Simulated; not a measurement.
# The valence band of KClO3 as photoemission sees it, part 2 of 2

Wanted: projected DOS of KClO3, weighted into photoemission and X-ray emission spectra, at several levels of theory.

DFT, PBEsol, plane-wave PAW, default files, scalar-relativistic (the session's first sound run).

So far. Step 2 (The base run): At this level the gap is 5.12 eV on the path. Step 3 (With LDA): At this level the gap is 5.05 eV on the path.

### Step 4. With r²SCAN

This step: DFT, r2SCAN, plane-wave PAW, default files, scalar-relativistic.

The run is repeated with r²SCAN on the same cell, to see how much the levels hang on the functional.

input.yaml reads:

```yaml
crystal:
  lattice:
    - [2.9120081997, 1.681248718, 3.0349034013]
    - [-2.9120081997, 1.681248718, 3.0349034013]
    - [0.0, -3.362497436, 3.0349034013]
  atoms:
    - { symbol: K, position: [0.981463, 0.981463, 0.981463] }
    - { symbol: Cl, position: [0.489136, 0.489136, 0.489136] }
    - { symbol: O, position: [0.412752, 0.412752, 0.828861] }
    - { symbol: O, position: [0.412752, 0.828861, 0.412752] }
    - { symbol: O, position: [0.828861, 0.412752, 0.412752] }
kpoints:
  mp_grid: { grid: [6, 6, 6] }
  band_path:
    path:
      - [[0.0, 0.0, 0.0], [0.5, 0.5, 0.5], [0.628744, 0.371256, 0.5]]
      - [[0.5, -0.371256, 0.371256], [0.5, 0.0, 0.0], [0.0, 0.0, 0.0], [0.435628, -0.435628, 0.0]]
      - [[0.564372, 0.0, 0.435628], [0.5, 0.0, 0.5], [0.0, 0.0, 0.0]]
    npoints: 12
scf:
  occupations: { method: fermi_dirac, width: 0.02 }
  n_extra_bands: 14
hamiltonian:
  xc: r2scan
  pseudopotentials: { kind: paw }
output:
  forces: true
  stress: true
  dos:
    projected: true
    de: 0.05
    e_range: [-30, 12]
    nscf_kmesh: { grid: [10, 10, 10] }
  fatbands: true
```

The run is started by

```
$ dft run input.yaml --threads 2 --pin off --max-ram 4096MiB --backend cpu --events-out ev --progress --plain --runs-dir out
```

Numbers of over 12 decimals in the logs are rounded to 6 here.

What it wrote:

```text
[...]
Crystal: 5 atoms, lattice volume = 89.150 Å³
Basis set: ecut = 500 eV, 2291 PW (Γ), exchange–correlation on 144×144×144 points (64 copies of the dense FFT grid, shifted against one another)
Bands: 31, of which v1, the nominal top of the filled ones, is band 17 counted from 1 (16 counted from 0)
Symmetry: 6 space group operations
[...]
k-points: 32 of 216 (time reversal used)
[...]
SCF iter   1: F=—  HF=-4327.863043 eV  |F-HF|=—  |Δ(HF+E_count)|=         —  Δρ=9.19e-3  dr2=7.76e-2  dr2_τ=3.72e-1  ethr=1.77e-3  ⟨swp⟩=6.9  Hψ=5357  notcnv=0  defer=52
[...]
SCF iter   7: F=-4327.904323 eV  HF=-4327.904323 eV  |F-HF|=2.38e-9  |Δ(HF+E_count)|=   2.19e-7  Δρ=2.48e-6  dr2=5.98e-9  dr2_τ=9.07e-10  ethr=2.94e-10  ⟨swp⟩=10.2  Hψ=5867  notcnv=0
SCF 1 converged in 7 iterations: F = -4327.904323 eV  dr2 = 5.98e-9
[...]
SCF converged after 7 iterations
Free energy (F): -4327.904323 eV
[...]
Internal energy: -4327.904323 eV  (E = F + TS)
E sigma→0 (E₀):  -4327.904323 eV
Fermi energy:    4.561710 eV
[...]
--- Forces (eV/Å), atoms counted from 1 ---
  atom   1  K      0.00000000     0.00000000     0.04016290
  atom   2  Cl     0.00000000     0.00000000     0.45011892
  atom   3  O      0.00000000     0.46815825    -0.16339761
  atom   4  O      0.40543694    -0.23407912    -0.16339761
  atom   5  O     -0.40543694    -0.23407912    -0.16339761
  max |Σ_I F_I| component: 8.90e-5 eV/Å
--- Stress (GPa, compression-positive) ---
       -3.171044       0.000000      -0.000000
        0.000000      -3.171044       0.000000
        0.000000       0.000000      -1.745657
  P = ⅓ Tr σ = -2.6959 GPa (-26.959 kbar)
--- Band table (eV; the first three rows and the last of 32) ---
  k-point 0: bands = [... 13 lower, 0.2219, 0.2219, 1.0294, 1.2292, 7.9654, 9.0058, 9.0058, 9.3890, ... 10 higher]
  k-point 1: bands = [... 13 lower, 0.1531, 0.2025, 1.1124, 1.1821, 8.2073, 8.8372, 9.0180, 9.4846, ... 10 higher]
  k-point 2: bands = [... 13 lower, 0.0950, 0.1631, 1.0896, 1.2556, 8.1904, 9.0414, 9.1175, 9.6643, ... 10 higher]
  k-point 31: bands = [... 13 lower, 0.5159, 0.5159, 1.3806, 1.7527, 7.3760, 7.3760, 8.2247, 10.6396, ... 10 higher]
```

Run time: 43 s. Hardware: 2 threads of Arm Neoverse V2, shared host; peak memory 0.58 GiB.

Numbers from this step:

- free energy: -4327.9043 eV
- Fermi energy: 4.562 eV
- pressure: -2.696 GPa
- gap on the k-mesh: 5.623 eV
- share of occupied states in no projected shell: 0.015 of the occupied states in the window
- gap on the path: 5.623 eV
- least direct gap on the path: 5.623 eV

Electronic bands along the path, in eV, zero at the valence-band maximum; v1 is the highest filled band, c1 the lowest empty one:

```tsv
point	v4	v3	v2	v1	c1	c2
Γ	-1.53	-1.53	-0.72	-0.52	6.21	7.25
halfway	-1.40	-1.40	-0.45	-0.43	6.42	6.42
T	-1.24	-1.24	-0.37	0.00	5.62	5.62
halfway	-1.27	-1.25	-0.40	-0.01	5.67	5.68
H2	-1.36	-1.28	-0.46	-0.05	5.77	5.83
jump to H0	-1.36	-1.28	-0.46	-0.05	5.77	5.83
halfway	-1.61	-1.48	-0.67	-0.26	6.13	6.67
L	-1.66	-1.61	-0.71	-0.42	6.23	7.30
halfway	-1.64	-1.57	-0.62	-0.57	6.57	7.08
Γ	-1.53	-1.53	-0.72	-0.52	6.21	7.25
halfway	-1.69	-1.57	-0.68	-0.46	6.56	7.08
S0	-1.63	-1.37	-0.60	-0.19	6.02	6.26
jump to S2	-1.63	-1.37	-0.60	-0.19	6.02	6.26
halfway	-1.64	-1.34	-0.58	-0.18	6.01	6.17
F	-1.64	-1.33	-0.58	-0.18	6.01	6.13
halfway	-1.66	-1.43	-0.57	-0.47	6.56	6.63
Γ	-1.53	-1.53	-0.72	-0.52	6.21	7.25
```

Of the projections kept (K s, K p, Cl s, Cl p, O s, O p, not projected), the largest for each band there; the rest of the weight can lie on other orbitals:

```tsv
point	v4	v3	v2	v1	c1	c2
Γ	O p 0.96	O p 0.96	O p 0.77	O p 1.00	K s 0.60	Cl p 0.44
T	O p 0.95	O p 0.95	O p 1.00	O p 0.69	Cl p 0.45	Cl p 0.45
H2	O p 0.94	O p 0.95	O p 0.99	O p 0.72	Cl p 0.44	Cl p 0.45
H0	O p 0.94	O p 0.95	O p 0.99	O p 0.72	Cl p 0.44	Cl p 0.45
L	O p 0.92	O p 0.96	O p 0.99	O p 0.75	Cl p 0.40	Cl p 0.44
Γ	O p 0.96	O p 0.96	O p 0.77	O p 1.00	K s 0.60	Cl p 0.44
```

This run's widths, added to any smearing of the DOS itself: Gaussian 0.3 eV, Lorentzian 0.1 eV plus 0.03 an eV of depth. The intensity by binding energy, zero at the valence-band maximum; values in % of the maximum within 13 eV:

```tsv
binding energy (eV)	60 eV	100 eV	1486.7 eV	8047.8 eV
-1	0.890	0.957	0.195	0.301
0	17.8	19.0	4.37	9.64
1	18.4	18.5	1.33	1.29
2	14.3	14.4	0.983	0.725
3	58.0	57.8	3.10	1.69
4	1.94	2.14	0.469	0.544
5	1.46	1.85	0.771	0.957
6	5.71	7.54	3.43	4.32
7	43.4	57.7	25.6	31.2
8	2.79	3.99	2.18	2.63
9	1.05	1.98	1.77	2.12
10	1.31	3.45	4.14	4.95
11	11.7	34.5	45.5	58.0
12	9.32	27.3	35.6	44.8
13	1.03	2.96	3.75	4.49
14	0.481	1.25	1.51	1.89
15	0.362	0.847	0.985	1.33
16	0.368	0.792	0.891	1.30
17	0.490	0.999	1.10	1.71
18	0.907	1.80	1.96	3.11
19	3.06	6.03	6.47	10.3
20	23.8	46.8	50.0	78.6
21	3.28	6.45	6.97	11.3
22	1.05	2.02	2.32	4.25
23	0.815	1.50	1.97	4.42
24	1.63	2.86	4.30	11.2
25	9.42	16.2	25.6	70.1
26	2.20	3.82	5.94	16.1
```

Spectra as before, but with a recipe of its own (widths, and in some runs the light), which changes peak heights and what is resolved: Gaussian 0.3 eV, Lorentzian 0.1 eV plus 0.03 times the binding energy, linear light, analyser at 0°, Fermi edge at 20 K; some photon energies differ too.

The two runs compared:

```tsv
quantity	this run	base run	difference
gap on the path (eV)	5.6233	5.118	0.505
least direct gap on the path (eV)	5.6233	5.118	0.505
gap on the k-mesh (eV)	5.6233	5.1180	0.505
```

The two runs differ clearly in the gap on the k-mesh: 5.62 eV against 5.12 eV.

At this level the gap is 5.62 eV on the path.

### Step 5. Another set of PAW files

This step: DFT, PBEsol, plane-wave PAW, JTH files, scalar-relativistic.

Other PAW files test how much hangs on the potentials.

Edit input.yaml of step 4 so:

```diff
@@ -23,4 +23,4 @@
 hamiltonian:
-  xc: r2scan
-  pseudopotentials: { kind: paw }
+  xc: pbesol
+  pseudopotentials: { kind: paw, source: jth }
 output:
```

What it wrote:

```text
Error: inconsistent input (hamiltonian.pseudopotentials.source, hamiltonian.xc, hamiltonian.pseudopotentials.xc_functional): this build's library has no table of `source: jth` for `kind: paw` and the PBEsol files: it has one for `kind: paw` and the PBE files, or for `kind: paw` and the LDA files. Leave `source` out
```

Wall time 0.5 s (2 threads); peak memory 0.037 GiB.

The program refused the input before any cycle.

The program's message: “Error: inconsistent input (hamiltonian.pseudopotentials.source, hamiltonian.xc, hamiltonian.pseudopotentials.xc_functional): this build's library has no table of `source: jth` for `kind: paw` and the …”

### Step 6. Other settings

This step: DFT, PBEsol, plane-wave PAW, default files, scalar-relativistic; changed: scf.occupations.method = "cold", scf.occupations.width = 0.05.

Some settings are changed to see whether the read-outs move.

input.yaml reads:

```yaml
crystal:
  lattice:
    - [2.9120081997, 1.681248718, 3.0349034013]
    - [-2.9120081997, 1.681248718, 3.0349034013]
    - [0.0, -3.362497436, 3.0349034013]
  atoms:
    - { symbol: K, position: [0.981463, 0.981463, 0.981463] }
    - { symbol: Cl, position: [0.489136, 0.489136, 0.489136] }
    - { symbol: O, position: [0.412752, 0.412752, 0.828861] }
    - { symbol: O, position: [0.412752, 0.828861, 0.412752] }
    - { symbol: O, position: [0.828861, 0.412752, 0.412752] }
kpoints:
  mp_grid: { grid: [6, 6, 6] }
scf:
  occupations: { method: cold, width: 0.05 }
  n_extra_bands: 14
hamiltonian:
  xc: pbesol
  pseudopotentials: { kind: paw }
output:
  forces: true
  stress: true
  dos:
    projected: true
    de: 0.05
    e_range: [-30, 12]
    nscf_kmesh: { grid: [10, 10, 10] }
```

What it wrote:

```text
[...]
Crystal: 5 atoms, lattice volume = 89.150 Å³
Basis set: ecut = 420 eV, 1739 PW (Γ), exchange–correlation on 64×64×64 points (8 copies of the dense FFT grid, shifted against one another)
Bands: 31, of which v1, the nominal top of the filled ones, is band 17 counted from 1 (16 counted from 0)
Symmetry: 6 space group operations
[...]
k-points: 32 of 216 (time reversal used)
[...]
SCF iter   1: F=—  HF=-4255.705614 eV  |F-HF|=—  |Δ(HF+E_count)|=         —  Δρ=7.52e-3  dr2=3.53e-2  ethr=1.77e-3  ⟨swp⟩=5.7  Hψ=5213  notcnv=0  defer=64
[...]
SCF iter   7: F=-4255.700257 eV  HF=-4255.700257 eV  |F-HF|=3.18e-9  |Δ(HF+E_count)|=   3.17e-7  S|Δr|=    0.00e0  Δρ=2.77e-6  dr2=7.83e-9  ethr=2.94e-10  ⟨swp⟩=9.9  Hψ=5691  notcnv=0
SCF 1 converged in 7 iterations: F = -4255.700257 eV  dr2 = 7.83e-9
[...]
SCF converged after 7 iterations
Stability not checked: this state was not tested for a lower state beside it, because cold or Methfessel-Paxton smearing, or corrected tetrahedra, fill the levels in a way that the test cannot read (fill_not_monotonic; see scf.lower_state_search)
Free energy (F): -4255.700257 eV
[...]
Internal energy: -4255.700257 eV  (E = F + TS)
E sigma→0 (E₀):  -4255.700257 eV
Fermi energy:    4.663468 eV
Step filling:    the computed levels leave a gap of 5.1180 eV = 102.4 smearing widths at the electron count; against every level under it full and every level over it empty, smearing changes F+E_penalty+E_count by +0.00e0 meV and its σ→0 estimate by +0.00e0 meV
[...]
--- Forces (eV/Å), atoms counted from 1 ---
  atom   1  K     -0.00000000     0.00000000     0.06648001
  atom   2  Cl    -0.00000000     0.00000000     0.15224456
  atom   3  O      0.00000000     0.18073698    -0.07290276
  atom   4  O      0.15652282    -0.09036849    -0.07290276
  atom   5  O     -0.15652282    -0.09036849    -0.07290276
  max |Σ_I F_I| component: 1.63e-5 eV/Å
--- Stress (GPa, compression-positive) ---
       -1.907958       0.000000       0.000000
        0.000000      -1.907958       0.000000
       -0.000000       0.000000      -1.128815
  P = ⅓ Tr σ = -1.6482 GPa (-16.482 kbar)
--- Band table (eV; the first three rows and the last of 32) ---
  k-point 0: bands = [... 13 lower, 0.6115, 0.6115, 1.3504, 1.6324, 7.6475, 8.7556, 8.7556, 9.0251, ... 10 higher]
  k-point 1: bands = [... 13 lower, 0.5400, 0.5916, 1.4377, 1.5835, 7.9034, 8.5803, 8.7696, 9.1177, ... 10 higher]
  k-point 2: bands = [... 13 lower, 0.4867, 0.5518, 1.4876, 1.5830, 7.9792, 8.7807, 8.7960, 9.3020, ... 10 higher]
  k-point 31: bands = [... 13 lower, 0.9102, 0.9102, 1.7831, 2.0691, 7.1871, 7.1871, 7.8995, 10.3969, ... 10 higher]
```

It took 14 s on 2 threads; peak memory 0.41 GiB; 27 s of CPU time.

Numbers from this step:

```
free energy                                    : -4255.7003 eV
Fermi energy                                   : 4.663 eV
pressure                                       : -1.648 GPa
gap on the k-mesh                              : 5.118 eV
share of occupied states in no projected shell : 0.0156 of the occupied states in the window
```

Maxima picked by a test of local sharpness, so broad peaks and shoulders can be missing; peaks within 0.45 eV of a curve's cut are left out. Valence peaks, by row:

```tsv
photon energy (eV)	binding energy (eV)	height (% of the maximum within 13 eV)	main shell	its share (%)
40.8	18.91	9.283	O 2s	78.49
40.8	10.91	13.48	K 3p	39.34
40.8	6.506	45.92	O 2p	87.19
40.8	2.706	86.27	O 2p	99.72
40.8	1.456	100	O 2p	99.72
40.8	0.4557	97.57	O 2p	99.19
1487	24.01	22.56	Cl 3s	58.99
1487	18.91	41.83	O 2s	87.98
1487	11.06	100	K 3p	73.57
1487	6.506	42.23	O 2s	60.23
1487	2.706	6.777	O 2p	71.32
1487	1.456	8.451	O 2p	66.29
1487	0.3057	17.66	Cl 3s	50.42
5415	24.01	46.58	Cl 3s	72.56
5415	18.91	56.88	O 2s	92.44
5415	10.96	100	K 3p	48.46
5415	6.506	47.8	O 2s	76.01
5415	2.756	4.056	O 2p	35.86
5415	1.456	5.397	O 2p	31.78
5415	0.3057	27.1	Cl 3s	83.43
5950	24.01	48.81	Cl 3s	73.34
5950	18.91	57.87	O 2s	92.63
5950	10.91	100	K 3p	44.77
5950	6.506	48.19	O 2s	76.87
5950	1.456	5.337	O 2p	29.47
5950	0.3057	28.24	Cl 3s	84.78
```

Spectra as before, but with a recipe of its own (widths, and in some runs the light), which changes peak heights and what is resolved: Gaussian 0.45 eV, Lorentzian 0.2 eV plus 0.08 times the binding energy, linear light, analyser at 10°, Fermi edge at 77 K; some photon energies differ too.

The two runs compared:

```tsv
quantity	this run	base run	difference
gap on the k-mesh (eV)	5.1180	5.1180	6.2e-7
```

The gap on the k-mesh moves by 0.00 eV at most against the base run, and the converged energy is the same to the last digits.

### Step 7. Other settings

This step: DFT, PBEsol, plane-wave PAW, default files, scalar-relativistic; changed: scf.convergence.dr2_threshold = 1e-06, crystal.symmetry = {"detect": false}.

Some settings are changed to see whether the read-outs move.

Edit input.yaml of step 6 so:

```diff
@@ -11,2 +11,3 @@
     - { symbol: O, position: [0.828861, 0.412752, 0.412752] }
+  symmetry: { detect: false }
 kpoints:
@@ -14,4 +15,5 @@
 scf:
-  occupations: { method: cold, width: 0.05 }
+  occupations: { method: fermi_dirac, width: 0.02 }
   n_extra_bands: 14
+  convergence: { dr2_threshold: 1.0e-06 }
 hamiltonian:
```

What it wrote:

```text
Warning: scf.convergence.dr2_threshold = 1e-6 eV is looser than this run's default, which is 1e-7 eV or tighter. The error in the forces grows as the threshold's square root, so leave the key out unless less accurate forces are enough
Warning: output.stress: scf.convergence.dr2_threshold = 1e-6 eV is looser than the 5e-10 eV advised for a printed stress (1e-10 eV for each atom of the cell: 5). What an SCF threshold leaves in a stress goes as its square root, and in the free energy as the threshold itself, and one threshold admits the most on a small cell: [figures from the program's tests cut] Set scf.convergence.dr2_threshold to 5e-10 eV or tighter. The threshold is an SCF's pass mark: one that does not reach it within its budget of iterations ends unconverged, or closes short of it on a stop that the run arms, and scf.convergence.dr2_threshold's page says what that costs each kind of run
[...]
Crystal: 5 atoms, lattice volume = 89.150 Å³
Basis set: ecut = 420 eV, 1739 PW (Γ), exchange–correlation on 64×64×64 points (8 copies of the dense FFT grid, shifted against one another)
Bands: 31, of which v1, the nominal top of the filled ones, is band 17 counted from 1 (16 counted from 0)
Symmetry: 1 space group operations
k-points: 112 of 216 (time reversal used)
[...]
SCF iter   1: F=—  HF=-4255.705670 eV  |F-HF|=—  |Δ(HF+E_count)|=         —  Δρ=7.55e-3  dr2=3.56e-2  ethr=1.77e-3  ⟨swp⟩=6.0  Hψ=18299  notcnv=0  defer=144
[...]
SCF iter   6: F=-4255.700257 eV  HF=-4255.700257 eV  |F-HF|=1.44e-7  |Δ(HF+E_count)|=   8.08e-6  Δρ=1.77e-5  dr2=2.79e-7  ethr=2.94e-9  ⟨swp⟩=9.5  Hψ=19984  notcnv=0
SCF 1 converged in 6 iterations: F = -4255.700257 eV  dr2 = 2.79e-7
[...]
SCF converged after 6 iterations
Free energy (F): -4255.700257 eV
[...]
Internal energy: -4255.700257 eV  (E = F + TS)
E sigma→0 (E₀):  -4255.700257 eV
Fermi energy:    4.626036 eV
[...]
--- Forces (eV/Å), atoms counted from 1 ---
  atom   1  K     -0.00001303     0.00006169     0.06669499
  atom   2  Cl    -0.00008679     0.00037386     0.15233283
  atom   3  O      0.00001891     0.18081511    -0.07291516
  atom   4  O      0.15649257    -0.09042167    -0.07295423
  atom   5  O     -0.15649938    -0.09044744    -0.07294507
  max |Σ_I F_I| component: 3.82e-4 eV/Å
--- Stress (GPa, compression-positive) ---
       -1.908205      -0.000004       0.000054
       -0.000004      -1.908240      -0.000233
        0.000053      -0.000229      -1.129328
  P = ⅓ Tr σ = -1.6486 GPa (-16.486 kbar)
--- Band table (eV; the first three rows and the last of 112) ---
  k-point 0: bands = [... 13 lower, 0.6114, 0.6116, 1.3505, 1.6325, 7.6475, 8.7557, 8.7557, 9.0251, ... 10 higher]
  k-point 1: bands = [... 13 lower, 0.5399, 0.5917, 1.4377, 1.5836, 7.9035, 8.5804, 8.7697, 9.1177, ... 10 higher]
  k-point 2: bands = [... 13 lower, 0.4867, 0.5519, 1.4877, 1.5830, 7.9793, 8.7807, 8.7960, 9.3019, ... 10 higher]
  k-point 111: bands = [... 13 lower, 0.9102, 0.9104, 1.7832, 2.0692, 7.1871, 7.1872, 7.8997, 10.3965, ... 10 higher]
```

The job ended after 56 s (2 threads; peak memory 0.82 GiB; 1.9 min of CPU time).

Numbers from this step:

* Fermi energy: 4.626 eV
* symmetry operations: 1
* pressure: -1.649 GPa

This run's widths, added to any smearing of the DOS itself: Gaussian 0.3 eV, Lorentzian 0.05 eV plus 0.03 an eV of depth. The intensity by binding energy, zero at the valence-band maximum; values in % of the maximum within 13 eV:

```tsv
binding energy (eV)	40.8 eV	400 eV	1486.7 eV	9251.7 eV
-1	0.523	0.203	0.143	0.193
0	16.2	5.65	4.27	8.53
1	15.3	3.65	1.48	1.01
2	7.47	1.82	0.764	0.516
3	35.5	7.97	2.91	1.48
4	1.20	0.566	0.416	0.474
5	1.17	0.897	0.766	0.935
6	12.5	9.67	8.21	10.1
7	23.4	19.4	16.1	18.3
8	1.24	1.54	1.44	1.78
9	0.722	1.85	1.90	2.48
10	2.03	7.44	8.14	12.1
11	15.8	90.0	90.7	94.7
12	1.51	7.72	7.86	8.65
13	0.418	1.81	1.86	2.20
14	0.250	0.930	0.971	1.24
15	0.216	0.720	0.766	1.07
16	0.256	0.808	0.874	1.30
17	0.452	1.41	1.53	2.36
18	1.66	5.21	5.67	8.69
19	11.7	36.8	40.0	60.8
20	1.17	3.63	4.00	6.33
21	0.437	1.28	1.51	2.78
22	0.400	1.07	1.42	3.30
23	0.983	2.43	3.64	9.82
24	5.93	14.4	22.2	62.4
25	0.910	2.22	3.38	9.32
```

Spectra as before, but with a recipe of its own (widths, and in some runs the light), which changes peak heights and what is resolved: Gaussian 0.3 eV, Lorentzian 0.05 eV plus 0.03 times the binding energy, unpolarised light, analyser at 54.7°, Fermi edge at 20 K; some photon energies differ too.

Side by side:

```tsv
quantity	this run	base run	difference
gap on the k-mesh (eV)	5.1180	5.1180	-1.0e-5
```

The gap on the k-mesh moves by 0.00 eV at most against the base run, and the converged energy is the same to the last digits.

### Step 8. Results

```json
{
  "least gap on the mesh and the path": "5.12 eV",
  "strongest listed peak within 13 eV of the zero, at 1486.7 eV": "11.1 eV binding, mostly K 3p",
  "PBEsol (22 s on 2 threads)": "gap 5.12 eV, highest Al Kα peak within 13 eV at 11.1 eV (K 3p)",
  "LDA (22 s on 2 threads)": "gap 5.05 eV, highest Al Kα peak within 13 eV at 11.0 eV (K 3p)",
  "r²SCAN (43 s on 2 threads)": "gap 5.62 eV, highest Al Kα peak within 13 eV at 11.5 eV (K 3p)",
  "other settings (14 s on 2 threads)": "gap 5.12 eV, highest Al Kα peak within 13 eV at 11.1 eV (K 3p)",
  "other settings #2 (56 s on 2 threads)": "gap 5.12 eV, highest Al Kα peak within 13 eV at 11.1 eV (K 3p)"
}
```

In words: KClO3 is an insulator or semiconductor at the base level (gap 5.12 eV), and its valence spectrum changes with photon energy as the shells' cross sections do. At 1486.7 eV the valence spectrum has its highest listed peaks within 13 eV at 6.5 eV (O 2s) and 11.1 eV (K 3p). The shell named is the one with most of the intensity, cross sections included, not always the one with most states there. In the main run, from 1486.7 eV towards hard X-rays the Cl 3s share grows by 13 points, as its cross section falls more slowly with photon energy than those of the shells it gains on. With LDA, the gap on the path moves from 5.12 to 5.05 eV. With r²SCAN, the gap on the path moves from 5.12 to 5.62 eV. At 60 eV the area is led by O 2p (76 %), at 5414.7 eV by O 2s (40 %), since cross sections fall faster with photon energy for shells of higher angular momentum. Kohn–Sham levels aren't quasiparticle energies, so peak positions are approximate. Each run has its own recipe for the spectra (widths, photon energies, in some runs the light), so peak heights and places can differ between runs for that reason too. The structure comes from a computed Materials Project entry, not from a measurement. Semilocal Kohn–Sham gaps are too small as a rule.

[Logs are printed without paths, hosts, clocks, repeated set-up lines and the standing remarks that a program may print on its own settings, such as how far it seeks lower states.]

[Hosts, paths, dates, database ids (printed as entryN), source tags and the programs' standing remarks are cut or masked in the printed files.]

[Maps of the electrostatic potential energy from the program leave out the sawtooth potential of an applied field or a dipole correction, so their vacuum need not be flat; work functions include it.]

[Peak lists hold at most the 14 tallest peaks of each spectrum; further lines can be left out.]
